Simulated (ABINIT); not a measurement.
# Quasiparticle gap of CsBH4 (F-43m) in ABINIT, part 3 of 3

Wanted: ground state, empty states, screening and self-energy for CsBH4 (F-43m).

ABINIT 10.8.3; LDA and many-body steps on it, plane waves. Known limits of the many-body steps: not at the basis limit; no spin-orbit coupling; coarse k mesh.

So far. Step 4 (Empty states on the mesh, 2×2×2 mesh, 52 bands): On this mesh the gap is 5.297 eV. Step 5 (Screening, 2×2×2 mesh, 48 bands, screening to 87.1 eV): Local fields lower ε∞ by 14 %. On a Γ-centred mesh this coarse the value itself is usually too large, while a short band sum pulls it down.

## 6. Self-energy, 2×2×2 mesh, 48 bands, screening to 87.1 eV

The self-energy is evaluated for the states that the input lists, and the levels follow from it, in one-shot runs by the linearised quasiparticle equation.

This step: G0W0 on LDA, plane waves, norm-conserving pseudopotentials.

run.abi

```
acell 3*1.0 Angstrom
rprim 
  0.000000000000 3.665985860000 3.665985860000
  3.665985860000 0.000000000000 3.665985860000
  3.665985860000 3.665985860000 0.000000000000
ntypat 3
znucl 55 5 1
natom 6
typat 1 2 3 3 3 3
xred 
  0.000000000000 0.000000000000 0.000000000000
  0.500000000000 0.500000000000 0.500000000000
  0.596621622500 0.596621622500 0.596621622500
  0.210135132500 0.596621622500 0.596621622500
  0.596621622500 0.596621622500 0.210135132500
  0.596621622500 0.210135132500 0.596621622500
pp_dirpath "pseudos"
pseudos "Cs.upf, B.upf, H.upf"
ecut 34
ngkpt 2 2 2
nshiftk 1
shiftk 0 0 0
kptopt 1
chksymbreak 0
istwfk *1
occopt 1
irdwfk 1
optdriver 4
nband 48
gwcalctyp 0
ecutsigx 34
symsigma 1
nkptgw 2
kptgw 
  0.5000000000 0.5000000000 0.0000000000
  0.0000000000 0.0000000000 0.0000000000
bdgw 
  7 10
  6 12
ecuteps 3.2
irdscr 1
ppmodel 1
indata_prefix "in"
outdata_prefix "out"
tmpdata_prefix "tmp"
```

On the command line:

```sh
> OMP_NUM_THREADS=1 mpirun -n 4 abinit run.abi > log
```

Numbers of over 12 decimals in the logs are rounded to 6 here.

The log of the run:

```text
.Version 10.8.3 of ABINIT. v10.8.2 released Aug 2026.

 Symmetries : space group F-4 3 m (#216); Bravais cF (face-center cubic)
[... echo of the input left out ...]
== DATASET  1 ==================================================================
-   mpi_nproc: 4, omp_nthreads: 1 (-1 if OMP is not activated)

--- !DatasetInfo
iteration_state: {dtset: 1, }
dimensions: {natom: 6, nkpt: 3, mband: 48, nsppol: 1, nspinor: 1, nspden: 1, mpw: 6346, }
cutoff_energies: {ecut:  34.0, pawecutdg:  -1.0, }
electrons: {nelect:   1.60000000E+01, charge:   0.00000000E+00, occopt:   1.00000000E+00, tsmear:   1.00000000E-02, }

 SIGMA: Calculation of the GW corrections

 Based on a program developped by R.W. Godby, V. Olevano, G. Onida, and L. Reining.
 Incorporated in ABINIT by V. Olevano, G.-M. Rignanese, and M. Torrent.
.Using double precision arithmetic ; gwpc =  8

[... cell and pseudopotentials left out ...]
--------------------------------------------------------------------------------

 ==== K-mesh for the wavefunctions ====
 Number of points in the irreducible wedge :     3
[... list of points left out ...]
 Together with 24 symmetry operations and time-reversal symmetry
 yields     8 points in the full Brillouin Zone.

 ==== Q-mesh for screening function ====
 Number of points in the irreducible wedge :     3
[... list of points left out ...]
 Together with 24 symmetry operations and time-reversal symmetry
 yields     8 points in the full Brillouin Zone.

 vcoul_init : cutoff-mode = AUXILIARY_FUNCTION
 q-points for optical limit:   1
     1)      0.000010    0.000020    0.000030
 setmesh: FFT mesh size selected  =    54x   54x   54
          total number of points  =       157464

 Number of electrons calculated from density =   16.0000; Expected =   16.0000
 average of density, n =  0.024061
 r_s =    2.1488
 omega_plasma =   14.9629 [eV]

 === KS Band Gaps ===
  >>>> For spin  1
   Minimum direct gap =   5.2971 [eV], located at k-point      :   0.5000  0.5000  0.0000
   Fundamental gap    =   5.2971 [eV], Top of valence bands at :   0.5000  0.5000  0.0000
                                       Bottom of conduction at :   0.5000  0.5000  0.0000
 SIGMA fundamental parameters:
 PLASMON POLE MODEL  1
 number of plane-waves for SigmaX                 6231
 number of plane-waves for SigmaC and W            169
 number of plane-waves for wavefunctions          6231
 number of bands                                    48
 number of independent spin polarizations            1
 number of spinorial components                      1
 number of k-points in IBZ                           3
 number of q-points in IBZ                           3
 number of symmetry operations                      24
 number of k-points in BZ                            8
 number of q-points in BZ                            8
 number of frequencies for dSigma/dE                 9
 frequency step for dSigma/dE [eV]                0.25
 number of omega for Sigma on real axis              0
 max omega for Sigma on real axis  [eV]           0.00
 zcut for avoiding poles [eV]                     0.10

 EPSILON^-1 parameters (SCR file):
 dimension of the eps^-1 matrix on file            169
 dimension of the eps^-1 matrix used               169
 number of plane-waves for wavefunctions          6231
 number of bands                                    48
 number of q-points in IBZ                           3
 number of frequencies                               2
 number of real frequencies                          1
 number of imag frequencies                          1

 matrix elements of self-energy operator (all in [eV])

 Perturbative Calculation

--- !SelfEnergy_ee
iteration_state: {dtset: 1, }
kpoint     : [   0.500,    0.500,    0.000, ]
spin       : 1
KS_gap     :    5.297
QP_gap     :    7.943
Delta_QP_KS:    2.646
data: !SigmaeeData |
     Band     E0 <VxcDFT>   SigX SigC(E0)      Z dSigC/dE  Sig(E)    E-E0       E
        7  -1.916 -12.132 -15.856   2.389   0.814  -0.228 -13.219  -1.087  -3.003
        8  -1.916 -12.132 -15.856   2.389   0.814  -0.228 -13.219  -1.087  -3.003
        9   3.381  -6.841  -2.774  -2.279   0.872  -0.147  -5.282   1.559   4.940
       10   5.981  -7.806  -3.071  -2.551   0.864  -0.157  -5.919   1.887   7.867

--- !SelfEnergy_ee
iteration_state: {dtset: 1, }
kpoint     : [   0.000,    0.000,    0.000, ]
spin       : 1
KS_gap     :    5.702
QP_gap     :    8.424
Delta_QP_KS:    2.722
data: !SigmaeeData |
     Band     E0 <VxcDFT>   SigX SigC(E0)      Z dSigC/dE  Sig(E)    E-E0       E
        6  -1.942 -12.060 -15.855   2.433   0.812  -0.231 -13.166  -1.106  -3.049
        7  -1.942 -12.060 -15.855   2.433   0.812  -0.231 -13.166  -1.106  -3.049
        8  -1.942 -12.060 -15.855   2.433   0.812  -0.231 -13.166  -1.106  -3.049
        9   3.759  -7.386  -3.113  -2.404   0.864  -0.157  -5.771   1.616   5.375
       10   4.778  -7.622  -3.174  -2.364   0.867  -0.153  -5.814   1.808   6.586
       11   4.778  -7.622  -3.174  -2.364   0.867  -0.153  -5.814   1.808   6.586
       12   4.778  -7.622  -3.174  -2.364   0.867  -0.153  -5.814   1.808   6.586

== END DATASET(S) ==============================================================
================================================================================

 -outvars: echo values of variables after computation  --------
           etotal      0.0000000000E+00
            nband          48
             nkpt           3
          spgroup         216
 [... the other variables as echoed above ...]

 Calculation completed.
```

It took 4.2 s on 4 MPI ranks of Arm Neoverse V1, shared host; peak memory 0.61 GiB; 17 s of CPU time.

Numbers from this step:

```yaml
g0w0_gap_on_the_points_computed: 7.943 eV
starting_gap_on_the_mesh: 5.297 eV
k_of_the_valence_top: 0.5, 0.5, 0
k_of_the_conduction_bottom: 0.5, 0.5, 0
z_at_the_valence_top: 0.814
z_at_the_conduction_bottom: 0.872
least_direct_g0w0_gap_on_the_computed_points: 7.943 eV
```

The gap on the mesh goes from 5.30 eV to 7.94 eV, a correction of +2.65 eV.

Limits: finite bands, cutoff and mesh; no spin-orbit coupling; coarse k mesh. v1 is the top filled band, c1 the lowest empty one. The levels before and after the correction (eV, zero at the valence-band top of each column):

```tsv
	conduction bottom	valence top
Kohn-Sham	5.30	0.00
G0W0	7.94	0.00
```

```tsv
	level	energy (eV)
Kohn-Sham	(0.5 0.5 0) v2-v1	0.000
Kohn-Sham	(0.5 0.5 0) c1	5.297
Kohn-Sham	(0.5 0.5 0) c2	7.897
G0W0	(0.5 0.5 0) v2-v1	0.000
G0W0	(0.5 0.5 0) c1	7.943
G0W0	(0.5 0.5 0) c2	10.870
```

## 7. Where the time went

Times are wall times on 4 MPI ranks of Arm Neoverse V1, shared host, good to a factor of about two.

```tsv
step	time	share	memory (GiB)
ground state	24 s	29 %	0.39
bands along the symmetry lines	36 s	42 %	0.36
empty states on the mesh	16 s	19 %	0.31
screening	4.5 s	5 %	0.68
self-energy	4.2 s	5 %	0.61
```

## 8. Outcome

| Quantity | Value |
| --- | --- |
| LDA gap | 5.30 eV, direct |
| G0W0 gap on the mesh | 7.94 eV |
| GW settings | 2×2×2 mesh, 48 bands, screening to 87.1 eV, Godby-Needs plasmon pole |
| known limits | not at the basis limit; no spin-orbit coupling; coarse k mesh |

What this shows: G0W0 moves the gap on the mesh from 5.30 eV to 7.94 eV (+2.65 eV), with Z of 0.81 and 0.87 at the edges. Local fields lower the RPA ε∞ on this mesh from 2.74 to 2.36; a Γ-centred mesh this coarse tends to raise both, most where the direct gap is narrow, while a short band sum lowers them. Only 2 of the mesh's irreducible points were corrected, so a valley elsewhere could overtake. Bands and cutoff are finite, so the gap is not at the basis limit. The miss can reach some tenths of an eV and take either sign; the mesh is an error of its own. In the G0W0 run levels were corrected at 2 k points alone, so a gap called «on the mesh» is the least over those, and an edge elsewhere would be missed. The 2×2×2 mesh is coarse for this cell, which bears on the long-range parts of exchange and screening. The many-body steps are scalar-relativistic: spin-orbit coupling is not in them.

[Paths, hosts, dates, memory and timing lines, banners, echoed tables and standing remarks are left out of the program output.]

[Logs are printed without paths, hosts, clocks, repeated set-up lines and the standing remarks that a program may print on its own settings, such as how far it seeks lower states.]

[Runs of the session that timed out or met a known fault of the program may be left out.]

[Hosts, paths, dates, database ids (printed as entryN), source tags and the programs' standing remarks are cut or masked in the printed files.]

[G0W0 gaps are taken among the corrected bands and points alone; a level outside them can change the order at an edge.]

[Where the unnamed code stands beside ABINIT at settings called matched, ABINIT's density can come from a denser mesh and the files from another edition; pairs whose starting gaps differed by over 0.03 eV were left out, so agreement reads better than it is.]
